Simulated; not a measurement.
# Where Al_Si puts its levels in the gap of Sc2Si2O7 (C2/m)

Charge states of Al_Si in Sc2Si2O7 (C2/m), set against the band edges. Model: a cell of 88 host atoms with 1 Si taken out and 1 Al put in.

Calculated with an electronic-structure code; place-levels on LDA runs: charge-transition levels and formation energies with image-charge correction and potential alignment at the atomic sites.

**1. The structure**

The cell holds 88 atoms: 16 Sc, 15 Si, 1 Al and 56 O. Its edges and angles: a = 10.567 Å, b = 10.567 Å, c = 9.316 Å, α = 97.6°, β = 97.6°, γ = 105.2°. It derives from Sc2Si2O7 (space group C2/m). Nearest the centre at fractional (0.386, 0.386, 0.296): Al4 at 0.00 Å, O75 at 1.61 Å, O10 at 1.63 Å, O8 at 1.63 Å, O5 at 1.63 Å, O11 at 2.61 Å, Si69 at 3.21 Å, Sc12 at 3.27 Å.

Known beforehand: the electronic dielectric constant, principal values (3.42, 3.62, 3.74), and the static one, principal values (8.95, 9.65, 11.81), computed on the host (DFPT, LDA).

The cell's shortest repeat is 9.3 Å.

**2. The runs of each charge state**

A transition level is the Fermi level at which two charge states cost the same, so each charge needs its own total energy, at its own relaxed structure.

Each atom starts 0.03 Å or so off its site in a random direction: a symmetric start keeps its symmetry, and would miss off-centre moves and Jahn–Teller distortions. Forces are taken at one point at (¼, ¼, ¼). The cell holds 1 electron more than the neutral one, with a uniform background that keeps it neutral on the whole.

One state's input; the others differ in charge, spin, start and seed, and in occupations where the table says so.

The input, qm1.relax/input.yaml:

```yaml
crystal:
  lattice:
    - [6.41819359, -8.39483056, 0.00504041]
    - [6.41819359, 8.39483056, 0.00504041]
    - [-2.02838992, 0.0, 9.09298977]
  atoms:
    - { symbol: Sc, position: [0.15449492, 0.34550508, 0.0] }
    - { symbol: Sc, position: [0.34550508, 0.15449492, 0.0] }
    - { symbol: Si, position: [0.11355709, 0.11355709, 0.20410153] }
    - { symbol: Al, position: [0.38644291, 0.38644291, 0.29589847] }
    - { symbol: O, position: [0.46106211, 0.30161347, 0.39373069] }
    - { symbol: O, position: [0.19838653, 0.03893789, 0.10626931] }
    - { symbol: O, position: [0.03893789, 0.19838653, 0.10626931] }
    - { symbol: O, position: [0.30161347, 0.46106211, 0.39373069] }
[... 1 atom line left out ...]
    - { symbol: O, position: [0.30112085, 0.30112085, 0.13894627] }
    - { symbol: O, position: [0.19887915, 0.19887915, 0.36105373] }
    - { symbol: Sc, position: [0.15449492, 0.34550508, 0.5] }
    - { symbol: Sc, position: [0.34550508, 0.15449492, 0.5] }
[... 7 atom lines left out ...]
    - { symbol: O, position: [0.30112085, 0.30112085, 0.63894627] }
[... 6 atom lines left out ...]
    - { symbol: O, position: [0.19838653, 0.53893789, 0.10626931] }
[... 6 atom lines left out ...]
    - { symbol: Sc, position: [0.34550508, 0.65449492, 0.5] }
[... 15 atom lines left out ...]
    - { symbol: O, position: [0.53893789, 0.19838653, 0.10626931] }
[... 4 atom lines left out ...]
    - { symbol: Sc, position: [0.65449492, 0.34550508, 0.5] }
[... 12 atom lines left out ...]
    - { symbol: Si, position: [0.61355709, 0.61355709, 0.20410153] }
[... 5 atom lines left out ...]
    - { symbol: O, position: [0.5, 0.5, 0.25] }
[... 8 atom lines left out ...]
    - { symbol: O, position: [0.53893789, 0.69838653, 0.60626931] }
[... 3 atom lines left out ...]
    - { symbol: O, position: [0.69887915, 0.69887915, 0.86105373] }
  host:
    repeats: [2, 2, 2]
    atoms:
      - { symbol: Sc, position: [0.30898984, 0.69101016, 0.0] }
      - { symbol: Sc, position: [0.69101016, 0.30898984, 0.0] }
      # ... 9 more atoms of the perfect host
total_charge: -1
basis:
  ecutwfc: 420
  xc_grid: 2
hamiltonian:
  xc: lda
kpoints:
  mp_grid: { grid: [1, 1, 1], shift: [0.25, 0.25, 0.25] }
scf:
  occupations: { method: fixed }
  max_iter: 100
output:
  forces: true
  charged_corrections:
    epsilon: [[3.73, 0.0, 0.05], [0.0, 3.62, 0.0], [0.05, 0.0, 3.43]]
    static_epsilon: [[11.7, 0.0, -0.56], [0.0, 9.65, 0.0], [-0.56, 0.0, 9.06]]
    defect_position: [0.388141, 0.388141, 0.295989]
relax:
  f_tol: 0.03
  max_steps: 80
  random_displacement: { amplitude: 0.03, seed: 6623 }
checkpoint:
  write: "../qm1.relax.run"
  compress: false
  write_wavefunctions: true
  write_every: 100000
```

Started as:

```
dft run input.yaml --threads 4 --pin off --max-ram 6594MiB --backend cpu --events-out ev --progress --plain --runs-dir out
```

The relaxed structure is kept and the sampling changed to a 2×2×2 shifted mesh.

The run of this state that the levels use, under LDA:

The input, qm1.point/input.yaml:

```yaml
crystal:
  checkpoint: "../qm1.relax.run"
  host: checkpoint
total_charge: -1
basis:
  ecutwfc: 420
  xc_grid: 2
hamiltonian:
  xc: lda
kpoints:
  mp_grid: { grid: [2, 2, 2], shift: [0.5, 0.5, 0.5] }
scf:
  occupations: { method: fermi_dirac, width: 0.01 }
  max_iter: 100
output:
  forces: true
  eigenvalues: true
  charged_corrections:
    epsilon: [[3.73, 0.0, 0.05], [0.0, 3.62, 0.0], [0.05, 0.0, 3.43]]
    static_epsilon: [[11.7, 0.0, -0.56], [0.0, 9.65, 0.0], [-0.56, 0.0, 9.06]]
    defect_position: [0.388141, 0.388141, 0.295989]
  eigenstates: { localisation: true }
  populations: true
  band_densities: [{ bands: [v1, v1] }, { bands: [c1, c1] }]
  write_density: true
  write_potential: true
  volumetric_format: npy
checkpoint:
  write: "../qm1.point.run"
  compress: false
  write_wavefunctions: false
  write_every: 100000
```

Relaxations under LDA at one point at (¼, ¼, ¼); times on 4 threads of Arm Neoverse V2, shared host:

| charge | moment (μB) | occupations | outcome | steps | largest displacement against the far atoms (Å) | time |
| --- | --- | --- | --- | --- | --- | --- |
| −1 | 0 | fixed | converged | 7 | 0.15 | 1.8 min |
| 0 | 1 | fixed | converged | 11 | 0.19 | 11 min |

Single points under LDA at a 2×2×2 shifted mesh; times on 4 threads of Arm Neoverse V2, shared host:

| charge | moment (μB) | occupations | outcome | time |
| --- | --- | --- | --- | --- |
| −1 | 0 | fermi-dirac | converged | 2.3 min |
| 0 | 1 | fermi-dirac | converged | 5.9 min |

Distances (Å) from Al4 to the nearest atoms after relaxation with LDA:

| charge | moment (μB) | 1. | 2. | 3. | 4. | 5. | 6. |
| --- | --- | --- | --- | --- | --- | --- | --- |
| −1 | 0 | O 1.71 | O 1.74 | O 1.74 | O 1.74 | O 2.44 | Sc 3.19 |
| 0 | 1 | O 1.73 | O 1.73 | O 1.74 | O 1.75 | O 2.26 | Sc 3.13 |

**3. Levels against the band edges, LDA**

A charged cell interacts with its images and the background, and its potential has another zero than the host's. place-levels removes the first by a point-charge model, screened by the static dielectric constant since the ions have relaxed around the charge, and the second by comparing potentials at atoms far from the defect.

The host is a run of the defect-free crystal in the same cutoffs, grids and k-points, so that basis and sampling errors cancel in part in the differences. The host is run in a cell of 11 atoms on a matching mesh. Its band edges are searched through the zone by a band path, so the gap is smaller than, or equal to, that on the mesh. Chemical potentials are energies per atom of Si (diamond) and Al (fcc), run with the same functional and cutoff.

The input, levels.point.yaml:

```yaml
host:
  run: host.point.run
states: [qm1.point.run, q0_M1.point.run]
geometry_from:
  qm1.point.run: qm1.relax.run
  q0_M1.point.run: q0_M1.relax.run
  host.point.run: host.relax.run
chemical_potentials:
  Si:
    energy: -608.647425
    dataset: "<sha256 of the dataset>"
  Al:
    energy: -512.883432
    dataset: <sha256 of the dataset>
```

Started as:

```
dft place-levels levels.point.yaml -- --threads 4 --pin off --max-ram 6594MiB
```

Numbers of over 12 decimals in the logs are rounded to 6 here.

What it wrote:

```text
(0/-1) 0.291 eV above the valence edge, 4.164 eV under the conduction edge
formation energy of charge 0: +2.768 eV with the Fermi level at the valence edge
formation energy of charge -1: +3.059 eV with the Fermi level at the valence edge
  edges by lda, gap 4.455 eV; the host is sampled to repeats of 25.67 Å
  the defect's cells are sampled to repeats of 25.67 Å, like sampling
  charge 0: +0.000 eV for its dipole among its images, +0.012 omitted
  charge -1: -74300.1470 eV with its correction of +0.193 eV, at epsilon [[11.7, 0, -0.56], [0, 9.65, 0], [-0.56, 0, 9.06]], aligned at sites: +0.0130 eV, mean over 45 atomic sites at or beyond 4.66 Å from the host's site at [0.3864, 0.3864, 0.2959] by the [...]
  of states[1] (q0_M1.point.run): its displacements don't fall off away from the defect: farther atoms stand 0.033 Å off the host's places. [...]
  of states[0] (qm1.point.run): how wide its charge is, is not read beside other atoms or cores, and a band state would take no correction. [...]
```

It took 0.14 s on 4 threads of Arm Neoverse V2, shared host.

Levels between the charges placed, in eV above the valence top:

|  | gap (eV) | (0/−1) |
| --- | --- | --- |
| LDA | 4.45 | 0.29 |

Corrections by state:

| charge | moment (μB) | image terms and alignment (eV) | band filling (eV) | ε used | over the lowest of its charge, as the program ranks them, band filling apart (eV) |
| --- | --- | --- | --- | --- | --- |
| 0 | 1.0 | 0.000 | - | - | 0.000 |
| −1 | 0.0 | 0.193 | - | principal values (8.95, 9.65, 11.81) | 0.000 |

From the program's caveats on the states, each cut to its opening words:

- charge 0 (1 μB): its displacements don't fall off away from the defect: farther atoms stand 0.033 Å off the host's places
- charge 0 (1 μB): it set out from the moments of a save, which an earlier run chose
- charge −1: how wide its charge is, is not read beside other atoms or cores, and a band state would take no correction
- charge −1: its displacements don't fall off away from the defect: farther atoms stand 0.026 Å off the host's places

Chemical potentials of the elements' reference phases, run alike. Formation energies (elemental references), with the Fermi level at the valence top and at the conduction bottom (gap 4.45 eV):

| charge | at valence top (eV) | at conduction bottom (eV) | correction included (eV) |
| --- | --- | --- | --- |
| 0 | 2.77 | 2.77 | 0.00 |
| −1 | 3.06 | -1.40 | 0.19 |

Fermi level (eV), lowest formation energy (eV) and a bar from the least value:
```
     0.00       2.77 ##############################
     0.40       2.65 #############################
     0.81       2.25 ##########################
     1.21       1.84 #######################
     1.62       1.44 ####################
     2.02       1.04 ##################
     2.43       0.63 ###############
     2.84       0.22 ############
     3.24      -0.18 #########
     3.65      -0.59 ######
     4.05      -0.99 ###
     4.45      -1.40
```

The lowest state changes at 0.29 eV (0/−1) above the valence top. The formation energy turns negative for some Fermi levels (elemental references), which would push the Fermi level away from there.

**4. Effect of the sampling**

The relaxations' own energies give the levels at their sampling, for comparison.

levels.relax_mesh.yaml is levels.point.yaml with these lines changed:

```diff
-  run: host.point.run
-states: [qm1.point.run, q0_M1.point.run]
-geometry_from:
-  qm1.point.run: qm1.relax.run
-  q0_M1.point.run: q0_M1.relax.run
-  host.point.run: host.relax.run
+  run: host.relax.run
+states: [qm1.relax.run, q0_M1.relax.run]
```

Started as:

```
dft place-levels levels.relax_mesh.yaml -- --threads 4 --pin off --max-ram 6594MiB
```

What it wrote:

```text
(0/-1) 0.291 eV above the valence edge, 4.165 eV under the conduction edge
formation energy of charge 0: +2.770 eV with the Fermi level at the valence edge
formation energy of charge -1: +3.061 eV with the Fermi level at the valence edge
  edges by lda, gap 4.456 eV; the host is sampled to repeats of 14.98 Å
[... the lines on each state left out ...]
```

Wall time 0.08 s (4 threads of Arm Neoverse V2, shared host).

Levels between neighbouring charges, in eV above the valence top:

|  | gap (eV) | (0/−1) |
| --- | --- | --- |
| one point at (¼, ¼, ¼) | 4.46 | 0.29 |
| a 2×2×2 shifted mesh | 4.45 | 0.29 |

Going from one point at (¼, ¼, ¼) to a 2×2×2 shifted mesh moves the levels that carry no band-filling term by up to 0.00 eV and formation energies against the elements by up to 0.00 eV.

**5. What a wrong or other choice does**

In this try the input is made faulty on purpose, to show what that does.

Another version of the file is tried.

levels.try0.yaml is levels.point.yaml with these lines changed:

```diff
+defect_position:
+  qm1.point.run: [0.8881, 0.8881, 0.796]
```

Started as:

```
dft place-levels levels.try0.yaml -- --threads 4 --pin off --max-ram 6594MiB
```

What it wrote:

```text
Error: states: the alignment at the far atoms does not stand for every charged run (states[0] (qm1.point.run): no potential alignment: what the cell's atoms and the host's sites leave over but for strayed atoms and the sites that these left (strays included: [...]
```

It took 0.13 s on 4 threads of Arm Neoverse V2, shared host.

The change: the charge placed away from the defect.

The command refused this file.

**6. Summary of results**

| Quantity | Value |
| --- | --- |
| gap of the host | 4.45 eV (LDA) |
| level (0/minus 1) | 0.29 eV above the valence top |
| lowest of the charges placed, just above the valence top (0.02 eV) | 0 |
| lowest of the charges placed, just below the conduction bottom (0.02 eV) | −1 |
| lowest formation energy at mid-gap of the charges run, elemental references | 0.83 eV |

In words: Of the charges placed (−1 and 0), the lowest changes at 0.29 eV (0/−1) above the valence top, in a gap of 4.45 eV. Charges above 0 and below −1 were not placed, so these runs say nothing of levels that involve them. States placed: 0 at 1 μB; −1 at 0 μB. Other spin states or structures, where not listed, weren't placed. Al is taken at its element; compounds, which aren't counted here, bound the chemical potentials and would shift these formation energies. Going from one point at (¼, ¼, ¼) to a 2×2×2 shifted mesh moves the levels that carry no band-filling term by up to 0.00 eV and formation energies against the elements by up to 0.00 eV. Keep in mind: LDA makes the gap too small and tends to spread out bound carriers; where a gas molecule sets a chemical potential or the host's formation energy, its binding is uncorrected.

[Logs are printed without paths, hosts, clocks, repeated set-up lines and the standing remarks that a program may print on its own settings, such as how far it seeks lower states.]

[Hosts, paths, dates, database ids (printed as entryN), source tags and the programs' standing remarks are cut or masked in the printed files.]

[Where a table of states has a column of steps, it counts the stored structures, which are thinned; the runs took as many ionic steps or more.]

[A defect's name tells the site on which it was built; relaxed atoms can leave that site.]

[For some hosts the program warned that the k-mesh of the response run may be too coarse for force constants and the static dielectric constant; such warnings are not shown here.]
